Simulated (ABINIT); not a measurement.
# How the form of the self-energy moves the gap of AlAs (F-43m), part 2 of 2

Wanted: the gap of AlAs (F-43m) under several approximations, with cost.

ABINIT 10.8.3; PBE and many-body steps on it, plane waves. Known limits of the many-body steps: not at the basis limit; exchange with frozen shells missing; no spin-orbit coupling.

So far. Step 5 (G0W0, Hybertsen-Louie plasmon pole): Against G0W0 in ABINIT (6×6×6 mesh, 144 bands, screening to 190.5 eV, Godby-Needs plasmon pole), the gap moves by +0.103 eV. Step 6 (G0W0, von der Linden-Horsch plasmon pole): Against G0W0 in ABINIT (6×6×6 mesh, 144 bands, screening to 190.5 eV, Godby-Needs plasmon pole), the gap moves by +0.043 eV.

## Step 7: G0W0, Engel-Farid plasmon pole

Level of this step: G0W0 on PBE, plane waves, norm-conserving pseudopotentials (ABINIT).

The input, run.abi:

```
acell 3*1.0 Angstrom
rprim 
  -0.000000000000 2.830400000000 2.830400000000
  2.830400000000 0.000000000000 2.830400000000
  2.830400000000 2.830400000000 0.000000000000
ntypat 2
znucl 13 33
natom 2
typat 1 2
xred 
  0.000000000000 0.000000000000 0.000000000000
  0.250000000000 0.250000000000 0.250000000000
pp_dirpath "pseudos"
pseudos "Al.upf, As.upf"
ecut 38
ngkpt 6 6 6
nshiftk 1
shiftk 0 0 0
kptopt 1
chksymbreak 0
istwfk *1
occopt 1
irdwfk 1
optdriver 4
nband 144
gwcalctyp 0
ecutsigx 38
symsigma 1
nkptgw 2
kptgw 
  0.0000000000 0.0000000000 0.0000000000
  0.5000000000 0.5000000000 0.0000000000
bdgw 
  7 13
  8 11
ecuteps 7
irdscr 1
ppmodel 4
indata_prefix "in"
outdata_prefix "out"
tmpdata_prefix "tmp"
```

The run is started by

```sh
OMP_NUM_THREADS=1 mpirun -n 4 abinit run.abi > log
```

The log of the run:

```text
.Version 10.8.3 of ABINIT. v10.8.2 released Aug 2026.

 Symmetries : space group F-4 3 m (#216); Bravais cF (face-center cubic)
[... echo of the input left out ...]
== DATASET  1 ==================================================================
-   mpi_nproc: 4, omp_nthreads: 1 (-1 if OMP is not activated)

--- !DatasetInfo
iteration_state: {dtset: 1, }
dimensions: {natom: 2, nkpt: 16, mband: 144, nsppol: 1, nspinor: 1, nspden: 1, mpw: 3479, }
cutoff_energies: {ecut:  38.0, pawecutdg:  -1.0, }
[...]
Band     E0 <VxcDFT>   SigX SigC(E0)      Z dSigC/dE  Sig(E)    E-E0       E
[...]
10   5.009  -8.331  -4.737  -3.834   0.809  -0.235  -8.525  -0.194   4.815
       11   5.873  -8.984  -5.211  -3.880   0.806  -0.240  -9.070  -0.086   5.787

== END DATASET(S) ==============================================================
================================================================================

 -outvars: echo values of variables after computation  --------
           etotal      0.0000000000E+00
            nband         144
             nkpt          16
          spgroup         216
 [... the other variables as echoed above ...]

 Calculation completed.
```

It took 25 s on 4 MPI ranks of Intel Xeon Platinum 8259CL at 2.50GHz (Skylake/Cascade Lake), shared host; peak memory 1.7 GiB.

Numbers from this step:

- G0W0 gap on the points computed: 2.569 eV
- starting gap on the mesh: 1.436 eV
- k of the valence top: 0, 0, 0
- k of the conduction bottom: 0.5, 0.5, 0
- least direct G0W0 gap on the computed points: 3.038 eV

Against G0W0 in ABINIT (6×6×6 mesh, 144 bands, screening to 190.5 eV, Godby-Needs plasmon pole), the gap moves by +0.068 eV.

## Step 8: One-shot Hartree-Fock

This step: one-shot Hartree-Fock on PBE, plane waves, norm-conserving pseudopotentials.

run.abi, as its differences from that of step 7:

```diff
@@ -24,4 +24,4 @@
 optdriver 4
-nband 144
-gwcalctyp 0
+nband 13
+gwcalctyp 5
 ecutsigx 38
@@ -35,5 +35,4 @@
   8 11
-ecuteps 7
-irdscr 1
-ppmodel 4
+ixc_sigma 40
+fftgw 31
 indata_prefix "in"
```

The log of the run:

```text
.Version 10.8.3 of ABINIT. v10.8.2 released Aug 2026.

 Symmetries : space group F-4 3 m (#216); Bravais cF (face-center cubic)
[... echo of the input left out ...]
== DATASET  1 ==================================================================
-   mpi_nproc: 4, omp_nthreads: 1 (-1 if OMP is not activated)

--- !DatasetInfo
iteration_state: {dtset: 1, }
dimensions: {natom: 2, nkpt: 16, mband: 13, nsppol: 1, nspinor: 1, nspden: 1, mpw: 3479, }
cutoff_energies: {ecut:  38.0, pawecutdg:  -1.0, }
[...]
Band     E0 <VxcDFT>   SigX SigC(E0)      Z dSigC/dE  Sig(E)    E-E0       E
[...]
10   5.009  -8.331  -4.737   0.000   1.000   0.000  -4.737   3.594   8.602
       11   5.873  -8.984  -5.211   0.000   1.000   0.000  -5.211   3.773   9.646

== END DATASET(S) ==============================================================
================================================================================

 -outvars: echo values of variables after computation  --------
           etotal      0.0000000000E+00
            nband          13
             nkpt          16
          spgroup         216
 [... the other variables as echoed above ...]

 Calculation completed.
```

Run time: 6.8 s. Hardware: 4 MPI ranks; peak memory 0.94 GiB; 26 s of CPU time.

This step gave:

```yaml
quasiparticle_gap_on_the_points_computed: 7.675 eV
starting_gap_on_the_mesh: 1.436 eV
k_of_the_valence_top: 0, 0, 0
k_of_the_conduction_bottom: 0.5, 0.5, 0
least_direct_quasiparticle_gap_on_the_computed_points: 8.363 eV
```

Against G0W0 in ABINIT (6×6×6 mesh, 144 bands, screening to 190.5 eV, Godby-Needs plasmon pole), the gap moves by +5.174 eV.

## Step 9: Screening, 6×6×6 mesh, 144 bands, screening to 190.5 eV

This step: RPA screening on PBE, plane waves, norm-conserving pseudopotentials.

run.abi, as its differences from that of step 8:

```diff
@@ -23,16 +23,11 @@
 irdwfk 1
-optdriver 4
-nband 13
-gwcalctyp 5
-ecutsigx 38
-symsigma 1
-nkptgw 2
-kptgw 
-  0.0000000000 0.0000000000 0.0000000000
-  0.5000000000 0.5000000000 0.0000000000
-bdgw 
-  7 13
-  8 11
-ixc_sigma 40
-fftgw 31
+optdriver 3
+nband 144
+ecuteps 7
+inclvkb 2
+awtr 1
+symchi 1
+gwcalctyp 1
+nfreqre 0
+nfreqim 16
 indata_prefix "in"
```

The log of the run:

```text
.Version 10.8.3 of ABINIT. v10.8.2 released Aug 2026.

 Symmetries : space group F-4 3 m (#216); Bravais cF (face-center cubic)
[... echo of the input left out ...]
== DATASET  1 ==================================================================
-   mpi_nproc: 4, omp_nthreads: 1 (-1 if OMP is not activated)

--- !DatasetInfo
iteration_state: {dtset: 1, }
dimensions: {natom: 2, nkpt: 16, mband: 144, nsppol: 1, nspinor: 1, nspden: 1, mpw: 3479, }
cutoff_energies: {ecut:  38.0, pawecutdg:  -1.0, }
electrons: {nelect:   1.80000000E+01, charge:   0.00000000E+00, occopt:   1.00000000E+00, tsmear:   1.00000000E-02, }

 SCREENING: Calculation of the susceptibility and dielectric matrices

 Based on a program developped by R.W. Godby, V. Olevano, G. Onida, and L. Reining.
 Incorporated in ABINIT by V. Olevano, G.-M. Rignanese, and M. Torrent.
.Using double precision arithmetic ; gwpc =  8

[... cell and pseudopotentials left out ...]
--------------------------------------------------------------------------------

 ==== K-mesh for the wavefunctions ====
 Number of points in the irreducible wedge :    16
[... list of points left out ...]
 Together with 24 symmetry operations and time-reversal symmetry
 yields   216 points in the full Brillouin Zone.

 ==== Q-mesh for the screening function ====
 Number of points in the irreducible wedge :    16
[... list of points left out ...]
 Together with 24 symmetry operations and time-reversal symmetry
 yields   216 points in the full Brillouin Zone.

 setmesh: FFT mesh size selected  =    30x   30x   30
          total number of points  =        27000

 vcoul_init : cutoff-mode = AUXILIARY_FUNCTION
 q-points for optical limit:   1
     1)      0.000010    0.000020    0.000030

- screening: taking advantage of time-reversal symmetry
- Maximum band index for partially occupied states nbvw = 9
- Remaining bands to be divided among processors   nbcw = 135
- Number of bands treated by each node ~33

 Number of electrons calculated from density =   18.0000; Expected =   18.0000
 average of density, n =  0.058817
 r_s =    1.5952
 omega_plasma =   23.3941 [eV]

 calculating chi0 at frequencies [eV] :
  1    0.000000E+00    0.000000E+00
  2    0.000000E+00    5.107465E+03
  3    0.000000E+00    9.547064E+02
[...]
16    0.000000E+00    7.755887E-01
 17    0.000000E+00    1.449759E-01

--------------------------------------------------------------------------------
  q-point number  1        q = ( 0.000000, 0.000000, 0.000000) [r.l.u.]
--------------------------------------------------------------------------------
[... chi0 elements left out ...]
  [... further frequencies ...]

 No. of calculated frequencies >  15, stop printing
 For q-point:  0.000010 0.000020 0.000030
  dielectric constant =  10.1384
  dielectric constant without local fields =  11.5018

  Average fulfillment of the sum rule on Im[epsilon] for q-point    1 :     74.78  [%]
[... wings left out ...]
  q-point number  2        q = ( 0.166667, 0.000000, 0.000000) [r.l.u.]
--------------------------------------------------------------------------------
[... chi0 elements left out ...]
  [... further frequencies ...]

 No. of calculated frequencies >  15, stop printing
  Average fulfillment of the sum rule on Im[epsilon] for q-point    2 :     89.99  [%]

 [... 14 further q-points ...]
```

The job ended after 27 min (4 MPI ranks; peak memory 1.8 GiB; 1.8 h of CPU time).

Numbers from this step:

```
ε∞ with local fields, on this mesh, along the program's q direction : 10.14
the same without local fields                                       : 11.50
plasma frequency                                                    : 23.39 eV
plane waves in the screening matrix                                 : 283
```

## Step 10: G0W0, analytic continuation

This step: G0W0 on PBE, plane waves, norm-conserving pseudopotentials.

run.abi, as its differences from that of step 9:

```diff
@@ -23,11 +23,18 @@
 irdwfk 1
-optdriver 3
+optdriver 4
 nband 144
+gwcalctyp 1
+ecutsigx 38
+symsigma 1
+nkptgw 2
+kptgw 
+  0.0000000000 0.0000000000 0.0000000000
+  0.5000000000 0.5000000000 0.0000000000
+bdgw 
+  7 13
+  8 11
 ecuteps 7
-inclvkb 2
-awtr 1
-symchi 1
-gwcalctyp 1
-nfreqre 0
-nfreqim 16
+irdscr 1
+nomegasi 12
+omegasimax 25 eV
 indata_prefix "in"
```

The log of the run:

```text
.Version 10.8.3 of ABINIT. v10.8.2 released Aug 2026.

 Symmetries : space group F-4 3 m (#216); Bravais cF (face-center cubic)
[... echo of the input left out ...]
== DATASET  1 ==================================================================
-   mpi_nproc: 4, omp_nthreads: 1 (-1 if OMP is not activated)

--- !DatasetInfo
iteration_state: {dtset: 1, }
dimensions: {natom: 2, nkpt: 16, mband: 144, nsppol: 1, nspinor: 1, nspden: 1, mpw: 3479, }
cutoff_energies: {ecut:  38.0, pawecutdg:  -1.0, }
[...]
Band     E0 <VxcDFT>   SigX SigC(E0)      Z dSigC/dE  Sig(E)    E-E0       E
[...]
11   1.583  -8.984  -5.211  -3.732   0.742  -0.347  -8.954   0.030   1.613
       11   0.000   0.000   0.000   0.038   0.010   0.018   0.029   0.029   0.029

== END DATASET(S) ==============================================================
================================================================================

 -outvars: echo values of variables after computation  --------
           etotal      0.0000000000E+00
            nband         144
             nkpt          16
          spgroup         216
 [... the other variables as echoed above ...]

 Calculation completed.
```

Wall time 63 s (4 MPI ranks); peak memory 2.2 GiB.

Numbers from this step:

* G0W0 gap on the points computed: 2.389 eV
* starting gap on the mesh: 1.436 eV
* k of the valence top: 0, 0, 0
* k of the conduction bottom: 0.5, 0.5, 0
* least direct G0W0 gap on the computed points: 2.95 eV

Against G0W0 in ABINIT (6×6×6 mesh, 144 bands, screening to 190.5 eV, Godby-Needs plasmon pole), the gap moves by −0.112 eV.

## Step 11: The runs together

Times are wall times on 4 MPI ranks of Intel Xeon Platinum 8259CL at 2.50GHz (Skylake/Cascade Lake), shared host, good to a factor of about two. A run's time includes the screening step that it read.

```tsv
run	mesh	bands	screening cutoff (eV)	DFT gap (eV)	gap on the mesh (eV)	direct (eV)	ε∞ used	time
G0W0, Godby-Needs plasmon pole	6×6×6	144	190.5	1.436	2.501	3.101	10.14	9.6 min
G0W0, Hybertsen-Louie plasmon pole	6×6×6	144	190.5	1.436	2.604	3.064	10.14	9.6 min
G0W0, von der Linden-Horsch plasmon pole	6×6×6	144	190.5	1.436	2.544	3.161	10.14	9.2 min
G0W0, Engel-Farid plasmon pole	6×6×6	144	190.5	1.436	2.569	3.038	10.14	9.1 min
one-shot Hartree-Fock	6×6×6	-	-	1.436	7.675	8.363	-	6.8 s
G0W0, analytic continuation	6×6×6	144	190.5	1.436	2.389	2.950	10.14	28 min
```

## Step 12: Outcome

- G0W0, Godby-Needs plasmon pole: 2.501 eV
- G0W0, Hybertsen-Louie plasmon pole: 2.604 eV
- G0W0, von der Linden-Horsch plasmon pole: 2.544 eV
- G0W0, Engel-Farid plasmon pole: 2.569 eV
- one-shot Hartree-Fock: 7.675 eV
- G0W0, analytic continuation: 2.389 eV
- known limits: not at the basis limit; exchange with frozen shells missing; no spin-orbit coupling

**Reading.** G0W0, Hybertsen-Louie plasmon pole: +0.103 eV against G0W0, Godby-Needs plasmon pole. G0W0, von der Linden-Horsch plasmon pole: +0.043 eV against G0W0, Godby-Needs plasmon pole. G0W0, Engel-Farid plasmon pole: +0.068 eV against G0W0, Godby-Needs plasmon pole. One-shot Hartree-Fock: +5.174 eV against G0W0, Godby-Needs plasmon pole. G0W0, analytic continuation: −0.112 eV against G0W0, Godby-Needs plasmon pole. Bare exchange alone opens the gap to 7.68 eV; against G0W0, correlation takes back 5.17 eV. Against experiment, by G0W0, Godby-Needs plasmon pole: the direct gap of 3.10 eV lies +0.08 eV from the measured 3.018 eV (direct, 300 K, quoted 2023). An exciton line or allowed optical edge lies below the quasiparticle gap by the binding energy; a forbidden edge can push the onset above it. These are gaps on the mesh, at modest bands and cutoff. The calculation has static nuclei and no excitons; a measured gap holds zero-point and thermal motion, which mostly lowers it. Bands and cutoff are finite, so the gap is not at the basis limit. The miss can reach some tenths of an eV and take either sign; the mesh is an error of its own. In the G0W0 runs levels were corrected at 2 k points alone, so a gap called «on the mesh» is the least over those, and an edge elsewhere would be missed. The norm-conserving file of at least one element keeps a d shell over frozen s and p shells of the same row. Exchange with those shells is missing from the self-energy, an error of 0.3 to 0.9 eV in cases checked, whose sign depends on which edge lies on those atoms. The many-body steps are scalar-relativistic: spin-orbit coupling is not in them.

[Paths, hosts, dates, memory and timing lines, banners, echoed tables and standing remarks are left out of the program output.]

[Logs are printed without paths, hosts, clocks, repeated set-up lines and the standing remarks that a program may print on its own settings, such as how far it seeks lower states.]

[Runs of the session that timed out or met a known fault of the program may be left out.]

[Hosts, paths, dates, database ids (printed as entryN), source tags and the programs' standing remarks are cut or masked in the printed files.]

[G0W0 gaps are taken among the corrected bands and points alone; a level outside them can change the order at an edge.]

[Where the unnamed code stands beside ABINIT at settings called matched, ABINIT's density can come from a denser mesh and the files from another edition; pairs whose starting gaps differed by over 0.03 eV were left out, so agreement reads better than it is.]
